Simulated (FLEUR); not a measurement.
## Magnetic state of MnFeAs from several starts

Wanted: the moments of MnFeAs and the energy of each order that was tried.

Program: FLEUR MaX-R8.1. Level of theory: LDA (VWN); all-electron FLAPW, Dirac cores, scalar-relativistic bands. Results are calculated unless marked as measured.

Report form: the programs' logs are mostly left out.

**1. Starting point**

The structure is tetragonal, space group P4/nmm (No. 129). Conventional cell: a = 3.743 Å, b = 3.743 Å, c = 5.995 Å, α = 90.00°, β = 90.00°, γ = 90.00°. Nearest to Mn lie 5 As at 2.50 to 2.68 Å and 4 Fe at 2.72 Å. Nearest to Fe lie 4 As at 2.41 Å and 4 Fe at 2.65 Å and 4 Mn at 2.72 Å. Nearest to As lie 4 Fe at 2.41 Å and 5 Mn at 2.50 to 2.68 Å. Farther neighbours are not listed.

Structure file:

```xyz
6
Lattice="3.7429 0.0000 0.0000 0.0000 3.7429 0.0000 0.0000 0.0000 5.9947" Properties=species:S:1:pos:R:3 pbc="T T T"
Mn    0.0000    1.8715    1.9741
Mn    1.8715    0.0000    4.0206
Fe    0.0000    0.0000    0.0000
Fe    1.8715    1.8715    0.0000
As    0.0000    1.8715    4.4720
As    1.8715    0.0000    1.5227
```

**2. Run 1 (ferro ++++)**

The parallel start is the test of whether parallel moments hold.

inpgen writes inp.xml from crystal.txt; cutoffs, mixing, functional, smearing and local orbitals are then set in the file. The k list default-1 (kpts.xml, not shown) is a Γ-centred 8×8×8 mesh; where the ranks do not divide the number of points, some are split in two of half the weight.

Contents of inp.xml:

```
<?xml version="1.0" encoding="UTF-8" standalone="no"?>
<fleurInput fleurInputVersion="0.39">
   <comment>
      MnFeAs
   </comment>
   <calculationSetup>
      <cutoffs Kmax="3.69" Gmax="11.1" GmaxXC="11.1" numbands="0"/>
      <scfLoop itmax="90" minDistance="0.00002" maxIterBroyd="15" imix="Anderson" alpha="0.05" precondParam="0.0" spinf="2.0" sdNocoIR="T"/>
      <coreElectrons ctail="T" frcor="F" kcrel="0" coretail_lmax="0"/>
      <xcFunctional name="vwn" relativisticCorrections="F"/>
      <magnetism jspins="2"/>
      <soc l_soc="F" theta="0.0" phi="0.0" spav="F"/>
      <expertModes spex="0" secvar="F"/>
      <geometryOptimization l_f="F" forcealpha="1.0" forcemix="BFGS" epsdisp="0.00001" epsforce="0.00001"/>
      <ldaU l_linMix="F" mixParam="0.05" spinf="1.0"/>
   </calculationSetup>
   <cell>
      <bzIntegration valenceElectrons="92.0" mode="hist" fermiSmearingEnergy="0.00110248">
         <kPointListSelection listName="default-1"/>
         <xi:include xmlns:xi="http://www.w3.org/2001/XInclude" href="kpts.xml"> </xi:include>
      </bzIntegration>
      <xi:include xmlns:xi="http://www.w3.org/2001/XInclude" href="sym.xml"> </xi:include>
      <bulkLattice scale="1.0">
         <bravaisMatrix>
            <row-1>    7.0730559117653398     0.0000000000000000     0.0000000000000000</row-1>
            <row-2>    0.0000000000000000     7.0730559117653398     0.0000000000000000</row-2>
            <row-3>    0.0000000000000000     0.0000000000000000    11.3283411991396186</row-3>
         </bravaisMatrix>
      </bulkLattice>
   </cell>
   <atomSpecies>
      <species name="Manganese 3.502" element="Mn" atomicNumber="25">
         <mtSphere radius="2.38" gridPoints="787" logIncrement="0.015"/>
         <atomicCutoffs lmax="8" lnonsphr="6"/>
         <electronConfig flipSpins="F">
            <coreConfig>(1s1/2) (2s1/2) (2p1/2) (2p3/2)</coreConfig>
            <valenceConfig>(3s1/2) (3p1/2) (3p3/2) (4s1/2) (3d3/2) (3d5/2)</valenceConfig>
            <stateOccupation state="(3d3/2)" spinUp="1.251" spinDown="0.749"/>
            <stateOccupation state="(3d5/2)" spinUp="3.0" spinDown="0.0"/>
         </electronConfig>
         <energyParameters s="4" p="4" d="3" f="4"/>
         <lo type="SCLO" l="0" n="3" eDeriv="0"/>
         <lo type="SCLO" l="1" n="3" eDeriv="0"/>
      </species>
      <species name="Iron (Fe) 2.801" element="Fe" atomicNumber="26">
         <mtSphere radius="2.22" gridPoints="735" logIncrement="0.017"/>
         <atomicCutoffs lmax="8" lnonsphr="6"/>
         <electronConfig flipSpins="F">
            <coreConfig>(1s1/2) (2s1/2) (2p1/2) (2p3/2)</coreConfig>
            <valenceConfig>(3s1/2) (3p1/2) (3p3/2) (4s1/2) (3d3/2) (3d5/2)</valenceConfig>
            <stateOccupation state="(3d3/2)" spinUp="1.4005" spinDown="0.9995"/>
            <stateOccupation state="(3d5/2)" spinUp="3.0" spinDown="0.6"/>
         </electronConfig>
         <energyParameters s="4" p="4" d="3" f="4"/>
         <lo type="SCLO" l="0" n="3" eDeriv="0"/>
         <lo type="SCLO" l="1" n="3" eDeriv="0"/>
      </species>
      <species name="Arsenic (As)" element="As" atomicNumber="33">
         <mtSphere radius="2.22" gridPoints="735" logIncrement="0.017"/>
         <atomicCutoffs lmax="8" lnonsphr="6"/>
         <electronConfig flipSpins="F">
            <coreConfig>(1s1/2) (2s1/2) (2p1/2) (2p3/2) (3s1/2) (3p1/2) (3p3/2)</coreConfig>
            <valenceConfig>(4s1/2) (3d3/2) (3d5/2) (4p1/2) (4p3/2)</valenceConfig>
            <stateOccupation state="(4p1/2)" spinUp="0.500000" spinDown="0.500000"/>
            <stateOccupation state="(4p3/2)" spinUp="1.000000" spinDown="1.000000"/>
         </electronConfig>
         <energyParameters s="4" p="4" d="3" f="4"/>
      </species>
   </atomSpecies>
   <atomGroups>
      <atomGroup species="Manganese 3.502">
         <relPos label="                   1">-1.000/4.000 1.000/4.000 .3293000000</relPos>
         <relPos label="                   2">1.000/4.000 -1.000/4.000 -.3293000000</relPos>
         <force calculate="T" relaxXYZ="TTT"/>
      </atomGroup>
      <atomGroup species="Iron (Fe) 2.801">
         <relPos label="                   3">-1.000/4.000 -1.000/4.000 .0000000000</relPos>
         <relPos label="                   4">1.000/4.000 1.000/4.000 .0000000000</relPos>
         <force calculate="T" relaxXYZ="TTT"/>
      </atomGroup>
      <atomGroup species="Arsenic (As)">
         <relPos label="                   5">-1.000/4.000 1.000/4.000 -.2540000000</relPos>
         <relPos label="                   6">1.000/4.000 -1.000/4.000 .2540000000</relPos>
         <force calculate="T" relaxXYZ="TTT"/>
      </atomGroup>
   </atomGroups>
   <output dos="F" band="F" slice="F">
      <bandDOS minEnergy="-.5*Htr" maxEnergy="0.5*Htr" sigma="0.015" storeEVData="T"/>
      <plotting iplot="0" polar="F">
         <plot TwoD="T" vec1="  1.0  0.0  0.0" vec2="  0.0  1.0  0.0" vec3="  0.0  0.0  1.0" zero="  0.0  0.0  0.0" file="plot"/>
      </plotting>
      <moessbauerParams electricFieldGradient="F" isomerShift="F" coreHyperfine="F" valenceHyperfine="F"/>
   </output>
</fleurInput>
```

Contents of crystal.txt:

```
MnFeAs
&input film=F cartesian=F /
3.74290000000  0.00000000000  0.00000000000
0.00000000000  3.74290000000  0.00000000000
0.00000000000  0.00000000000  5.99470000000
1.8897261246
1.0 1.0 1.0

6
25 0.00000000000  0.50000000000  0.32930000000 : 3.502
25 0.50000000000  0.00000000000  0.67070000000 : 3.502
26 0.00000000000  0.00000000000  0.00000000000 : 2.801
26 0.50000000000  0.50000000000  0.00000000000 : 2.801
33 0.00000000000  0.50000000000  0.74600000000
33 0.50000000000  0.00000000000  0.25400000000

&kpt div1=8 div2=8 div3=8 gamma=T /
```

Launch:

```sh
> OMP_NUM_THREADS=1 inpgen -f crystal.txt > inpgen.log  # inp.xml is then edited as shown
> OMP_NUM_THREADS=1 mpirun -n 4 fleur_MPI > fleur.log
```

Wall time 3.1 min (4 MPI ranks of Arm Neoverse V1, shared host); peak memory 0.3 GiB.

Spin moment in the muffin-tin sphere by atom:

| atom | spin moment in the muffin-tin sphere (μB) |
| --- | --- |
| Mn1 | 3.25 |
| Mn2 | 3.25 |
| Fe3 | 0.82 |
| Fe4 | 0.82 |
| As5 | -0.06 |
| As6 | -0.06 |

Numbers from this step:

| Quantity | Value |
| --- | --- |
| free energy | -254981.7652 eV |
| program's band gap on this mesh (in a metal only a level spacing) | 0.002018 eV |
| magnetization | 8.140 μB |
| final state | ferromagnetic, with opposed induced moments |

After 40 cycles the largest moment stands at 3.25 μB.

**3. Start 2: antiferro +-+-**

Reversing part of the moments tests the sign of the couplings between them.

inp.xml, as its differences from that of step 2:

```diff
@@ -44,2 +44,15 @@
       </species>
+      <species name="Manganese -3.502" element="Mn" atomicNumber="25">
+         <mtSphere radius="2.38" gridPoints="787" logIncrement="0.015"/>
+         <atomicCutoffs lmax="8" lnonsphr="6"/>
+         <electronConfig flipSpins="F">
+            <coreConfig>(1s1/2) (2s1/2) (2p1/2) (2p3/2)</coreConfig>
+            <valenceConfig>(3s1/2) (3p1/2) (3p3/2) (4s1/2) (3d3/2) (3d5/2)</valenceConfig>
+            <stateOccupation state="(3d3/2)" spinUp="0.749" spinDown="1.251"/>
+            <stateOccupation state="(3d5/2)" spinUp="0.0" spinDown="3.0"/>
+         </electronConfig>
+         <energyParameters s="4" p="4" d="3" f="4"/>
+         <lo type="SCLO" l="0" n="3" eDeriv="0"/>
+         <lo type="SCLO" l="1" n="3" eDeriv="0"/>
+      </species>
       <species name="Iron (Fe) 2.801" element="Fe" atomicNumber="26">
@@ -52,2 +65,15 @@
             <stateOccupation state="(3d5/2)" spinUp="3.0" spinDown="0.6"/>
+         </electronConfig>
+         <energyParameters s="4" p="4" d="3" f="4"/>
+         <lo type="SCLO" l="0" n="3" eDeriv="0"/>
+         <lo type="SCLO" l="1" n="3" eDeriv="0"/>
+      </species>
+      <species name="Iron (Fe) -2.801" element="Fe" atomicNumber="26">
+         <mtSphere radius="2.22" gridPoints="735" logIncrement="0.017"/>
+         <atomicCutoffs lmax="8" lnonsphr="6"/>
+         <electronConfig flipSpins="F">
+            <coreConfig>(1s1/2) (2s1/2) (2p1/2) (2p3/2)</coreConfig>
+            <valenceConfig>(3s1/2) (3p1/2) (3p3/2) (4s1/2) (3d3/2) (3d5/2)</valenceConfig>
+            <stateOccupation state="(3d3/2)" spinUp="0.9995" spinDown="1.4005"/>
+            <stateOccupation state="(3d5/2)" spinUp="0.6" spinDown="3.0"/>
          </electronConfig>
@@ -71,4 +97,7 @@
       <atomGroup species="Manganese 3.502">
-         <relPos label="                   1">-1.000/4.000 1.000/4.000 .3293000000</relPos>
-         <relPos label="                   2">1.000/4.000 -1.000/4.000 -.3293000000</relPos>
+         <relPos label="                   1">.0000000000 1.000/2.000 .3293000000</relPos>
+         <force calculate="T" relaxXYZ="TTT"/>
+      </atomGroup>
+      <atomGroup species="Manganese -3.502">
+         <relPos label="                   2">1.000/2.000 .0000000000 -.3293000000</relPos>
          <force calculate="T" relaxXYZ="TTT"/>
@@ -76,4 +105,7 @@
       <atomGroup species="Iron (Fe) 2.801">
-         <relPos label="                   3">-1.000/4.000 -1.000/4.000 .0000000000</relPos>
-         <relPos label="                   4">1.000/4.000 1.000/4.000 .0000000000</relPos>
+         <relPos label="                   3">.0000000000 .0000000000 .0000000000</relPos>
+         <force calculate="T" relaxXYZ="TTT"/>
+      </atomGroup>
+      <atomGroup species="Iron (Fe) -2.801">
+         <relPos label="                   4">1.000/2.000 1.000/2.000 .0000000000</relPos>
          <force calculate="T" relaxXYZ="TTT"/>
@@ -81,4 +113,7 @@
       <atomGroup species="Arsenic (As)">
-         <relPos label="                   5">-1.000/4.000 1.000/4.000 -.2540000000</relPos>
-         <relPos label="                   6">1.000/4.000 -1.000/4.000 .2540000000</relPos>
+         <relPos label="                   5">.0000000000 1.000/2.000 -.2540000000</relPos>
+         <force calculate="T" relaxXYZ="TTT"/>
+      </atomGroup>
+      <atomGroup species="Arsenic (As)">
+         <relPos label="                   6">1.000/2.000 .0000000000 .2540000000</relPos>
          <force calculate="T" relaxXYZ="TTT"/>
```

crystal.txt, as its differences from that of step 2:

```diff
@@ -10,5 +10,5 @@
 25 0.00000000000  0.50000000000  0.32930000000 : 3.502
-25 0.50000000000  0.00000000000  0.67070000000 : 3.502
+25 0.50000000000  0.00000000000  0.67070000000 : -3.502
 26 0.00000000000  0.00000000000  0.00000000000 : 2.801
-26 0.50000000000  0.50000000000  0.00000000000 : 2.801
+26 0.50000000000  0.50000000000  0.00000000000 : -2.801
 33 0.00000000000  0.50000000000  0.74600000000
```

Run time: 25 min. Hardware: 4 MPI ranks; peak memory 0.56 GiB.

The run stopped without converging, so none of its numbers is a property of the system.

After 90 cycles the density distance stands at 8.6e-4 me/bohr³, above the threshold of 2e-05.

**4. Start 3: ferri +-++**

An opposed order shows whether neighbours prefer unlike signs.

inp.xml, as its differences from that of step 3:

```diff
@@ -70,15 +70,2 @@
       </species>
-      <species name="Iron (Fe) -2.801" element="Fe" atomicNumber="26">
-         <mtSphere radius="2.22" gridPoints="735" logIncrement="0.017"/>
-         <atomicCutoffs lmax="8" lnonsphr="6"/>
-         <electronConfig flipSpins="F">
-            <coreConfig>(1s1/2) (2s1/2) (2p1/2) (2p3/2)</coreConfig>
-            <valenceConfig>(3s1/2) (3p1/2) (3p3/2) (4s1/2) (3d3/2) (3d5/2)</valenceConfig>
-            <stateOccupation state="(3d3/2)" spinUp="0.9995" spinDown="1.4005"/>
-            <stateOccupation state="(3d5/2)" spinUp="0.6" spinDown="3.0"/>
-         </electronConfig>
-         <energyParameters s="4" p="4" d="3" f="4"/>
-         <lo type="SCLO" l="0" n="3" eDeriv="0"/>
-         <lo type="SCLO" l="1" n="3" eDeriv="0"/>
-      </species>
       <species name="Arsenic (As)" element="As" atomicNumber="33">
@@ -106,5 +93,2 @@
          <relPos label="                   3">.0000000000 .0000000000 .0000000000</relPos>
-         <force calculate="T" relaxXYZ="TTT"/>
-      </atomGroup>
-      <atomGroup species="Iron (Fe) -2.801">
          <relPos label="                   4">1.000/2.000 1.000/2.000 .0000000000</relPos>
```

crystal.txt, as its differences from that of step 3:

```diff
@@ -12,3 +12,3 @@
 26 0.00000000000  0.00000000000  0.00000000000 : 2.801
-26 0.50000000000  0.50000000000  0.00000000000 : -2.801
+26 0.50000000000  0.50000000000  0.00000000000 : 2.801
 33 0.00000000000  0.50000000000  0.74600000000
```

Run time: 8.1 min. Hardware: 4 MPI ranks; peak memory 0.43 GiB.

Spin moment in the muffin-tin sphere by atom:

| atom | spin moment in the muffin-tin sphere (μB) |
| --- | --- |
| Mn1 | 3.33 |
| Mn2 | -3.23 |
| Fe3 | 0.79 |
| Fe4 | 0.79 |
| As5 | -0.02 |
| As6 | -0.01 |

This step gave:

| Property | Result |
| --- | --- |
| free energy | -254981.7962 eV |
| program's band gap on this mesh (in a metal only a level spacing) | 2.58e-4 eV |
| magnetization | 1.651 μB |
| final state | ferrimagnetic |

It lies 7.75 meV a seeded atom under the first start, and its largest moment is 3.33 μB against 3.25 μB.

**5. Run 4 (no spin polarisation)**

Without spin polarisation no moment can form, so the difference from the other runs is what forming moments gains.

Contents of inp.xml:

```
<?xml version="1.0" encoding="UTF-8" standalone="no"?>
<fleurInput fleurInputVersion="0.39">
   <comment>
      MnFeAs
   </comment>
   <calculationSetup>
      <cutoffs Kmax="3.69" Gmax="11.1" GmaxXC="11.1" numbands="0"/>
      <scfLoop itmax="90" minDistance="0.00002" maxIterBroyd="15" imix="Anderson" alpha="0.05" precondParam="0.0" spinf="2.0" sdNocoIR="T"/>
      <coreElectrons ctail="T" frcor="F" kcrel="0" coretail_lmax="0"/>
      <xcFunctional name="vwn" relativisticCorrections="F"/>
      <magnetism jspins="1"/>
      <soc l_soc="F" theta="0.0" phi="0.0" spav="F"/>
      <expertModes spex="0" secvar="F"/>
      <geometryOptimization l_f="F" forcealpha="1.0" forcemix="BFGS" epsdisp="0.00001" epsforce="0.00001"/>
      <ldaU l_linMix="F" mixParam="0.05" spinf="1.0"/>
   </calculationSetup>
   <cell>
      <bzIntegration valenceElectrons="92.0" mode="hist" fermiSmearingEnergy="0.00110248">
         <kPointListSelection listName="default-1"/>
         <xi:include xmlns:xi="http://www.w3.org/2001/XInclude" href="kpts.xml"> </xi:include>
      </bzIntegration>
      <xi:include xmlns:xi="http://www.w3.org/2001/XInclude" href="sym.xml"> </xi:include>
      <bulkLattice scale="1.0">
         <bravaisMatrix>
            <row-1>    7.0730559117653398     0.0000000000000000     0.0000000000000000</row-1>
            <row-2>    0.0000000000000000     7.0730559117653398     0.0000000000000000</row-2>
            <row-3>    0.0000000000000000     0.0000000000000000    11.3283411991396186</row-3>
         </bravaisMatrix>
      </bulkLattice>
   </cell>
   <atomSpecies>
      <species name="Manganese (Mn)" element="Mn" atomicNumber="25">
         <mtSphere radius="2.38" gridPoints="787" logIncrement="0.015"/>
         <atomicCutoffs lmax="8" lnonsphr="6"/>
         <electronConfig flipSpins="F">
            <coreConfig>(1s1/2) (2s1/2) (2p1/2) (2p3/2)</coreConfig>
            <valenceConfig>(3s1/2) (3p1/2) (3p3/2) (4s1/2) (3d3/2) (3d5/2)</valenceConfig>
            <stateOccupation state="(3d3/2)" spinUp="1.000000" spinDown="1.000000"/>
            <stateOccupation state="(3d5/2)" spinUp="1.500000" spinDown="1.500000"/>
         </electronConfig>
         <energyParameters s="4" p="4" d="3" f="4"/>
         <lo type="SCLO" l="0" n="3" eDeriv="0"/>
         <lo type="SCLO" l="1" n="3" eDeriv="0"/>
      </species>
      <species name="Iron (Fe)" element="Fe" atomicNumber="26">
         <mtSphere radius="2.22" gridPoints="735" logIncrement="0.017"/>
         <atomicCutoffs lmax="8" lnonsphr="6"/>
         <electronConfig flipSpins="F">
            <coreConfig>(1s1/2) (2s1/2) (2p1/2) (2p3/2)</coreConfig>
            <valenceConfig>(3s1/2) (3p1/2) (3p3/2) (4s1/2) (3d3/2) (3d5/2)</valenceConfig>
            <stateOccupation state="(3d3/2)" spinUp="1.200000" spinDown="1.200000"/>
            <stateOccupation state="(3d5/2)" spinUp="1.800000" spinDown="1.800000"/>
         </electronConfig>
         <energyParameters s="4" p="4" d="3" f="4"/>
         <lo type="SCLO" l="0" n="3" eDeriv="0"/>
         <lo type="SCLO" l="1" n="3" eDeriv="0"/>
      </species>
      <species name="Arsenic (As)" element="As" atomicNumber="33">
         <mtSphere radius="2.22" gridPoints="735" logIncrement="0.017"/>
         <atomicCutoffs lmax="8" lnonsphr="6"/>
         <electronConfig flipSpins="F">
            <coreConfig>(1s1/2) (2s1/2) (2p1/2) (2p3/2) (3s1/2) (3p1/2) (3p3/2)</coreConfig>
            <valenceConfig>(4s1/2) (3d3/2) (3d5/2) (4p1/2) (4p3/2)</valenceConfig>
            <stateOccupation state="(4p1/2)" spinUp="0.500000" spinDown="0.500000"/>
            <stateOccupation state="(4p3/2)" spinUp="1.000000" spinDown="1.000000"/>
         </electronConfig>
         <energyParameters s="4" p="4" d="3" f="4"/>
      </species>
   </atomSpecies>
   <atomGroups>
      <atomGroup species="Manganese (Mn)">
         <relPos label="                   1">-1.000/4.000 1.000/4.000 .3293000000</relPos>
         <relPos label="                   2">1.000/4.000 -1.000/4.000 -.3293000000</relPos>
         <force calculate="T" relaxXYZ="TTT"/>
      </atomGroup>
      <atomGroup species="Iron (Fe)">
         <relPos label="                   3">-1.000/4.000 -1.000/4.000 .0000000000</relPos>
         <relPos label="                   4">1.000/4.000 1.000/4.000 .0000000000</relPos>
         <force calculate="T" relaxXYZ="TTT"/>
      </atomGroup>
      <atomGroup species="Arsenic (As)">
         <relPos label="                   5">-1.000/4.000 1.000/4.000 -.2540000000</relPos>
         <relPos label="                   6">1.000/4.000 -1.000/4.000 .2540000000</relPos>
         <force calculate="T" relaxXYZ="TTT"/>
      </atomGroup>
   </atomGroups>
   <output dos="F" band="F" slice="F">
      <bandDOS minEnergy="-.5*Htr" maxEnergy="0.5*Htr" sigma="0.015" storeEVData="T"/>
      <plotting iplot="0" polar="F">
         <plot TwoD="T" vec1="  1.0  0.0  0.0" vec2="  0.0  1.0  0.0" vec3="  0.0  0.0  1.0" zero="  0.0  0.0  0.0" file="plot"/>
      </plotting>
      <moessbauerParams electricFieldGradient="F" isomerShift="F" coreHyperfine="F" valenceHyperfine="F"/>
   </output>
</fleurInput>
```

Contents of crystal.txt:

```
MnFeAs
&input film=F cartesian=F /
3.74290000000  0.00000000000  0.00000000000
0.00000000000  3.74290000000  0.00000000000
0.00000000000  0.00000000000  5.99470000000
1.8897261246
1.0 1.0 1.0

6
25 0.00000000000  0.50000000000  0.32930000000
25 0.50000000000  0.00000000000  0.67070000000
26 0.00000000000  0.00000000000  0.00000000000
26 0.50000000000  0.50000000000  0.00000000000
33 0.00000000000  0.50000000000  0.74600000000
33 0.50000000000  0.00000000000  0.25400000000

&kpt div1=8 div2=8 div3=8 gamma=T /
```

Wall time 59 s (4 MPI ranks); peak memory 0.24 GiB.

This step gave:

- free energy: -254980.4250 eV
- program's band gap on this mesh (in a metal only a level spacing): 0.005129 eV
- final state: non-magnetic (no spin polarisation)

It lies 335 meV a seeded atom over the first start.

**6. Energies of the orders**

Free energies are divided by the number of seeded atoms.

Orders:

| start | final state | typed order kept | energy over the lowest (meV a seeded atom) | largest sphere moment (μB) | net moment (μB a primitive cell) | mesh matched | CPU time (s) |
| --- | --- | --- | --- | --- | --- | --- | --- |
| ferro ++++ | ferromagnetic, with opposed induced moments | yes | 7.751 | 3.255 | 8.14 | yes | 738.6 |
| ferri +-++ | ferrimagnetic | yes | 0 | 3.328 | 1.65 | yes | 1947 |
| no spin polarisation | non-magnetic | - | 342.8 | 0 | 0 | yes | 234.4 |

(Part 1 of 2 ends here.)

[Logs and program files are shortened in this print: banners, set-up blocks, solver, clock and traceback lines can be left out without a mark of their own.]

[Logs are printed without paths, hosts, clocks, repeated set-up lines and the standing remarks that a program may print on its own settings, such as how far it seeks lower states.]

[Hosts, paths, dates, database ids (printed as entryN), source tags and the programs' standing remarks are cut or masked in the printed files.]

[Where a cell is said to come from a database of computed structures, the database is the Materials Project.]
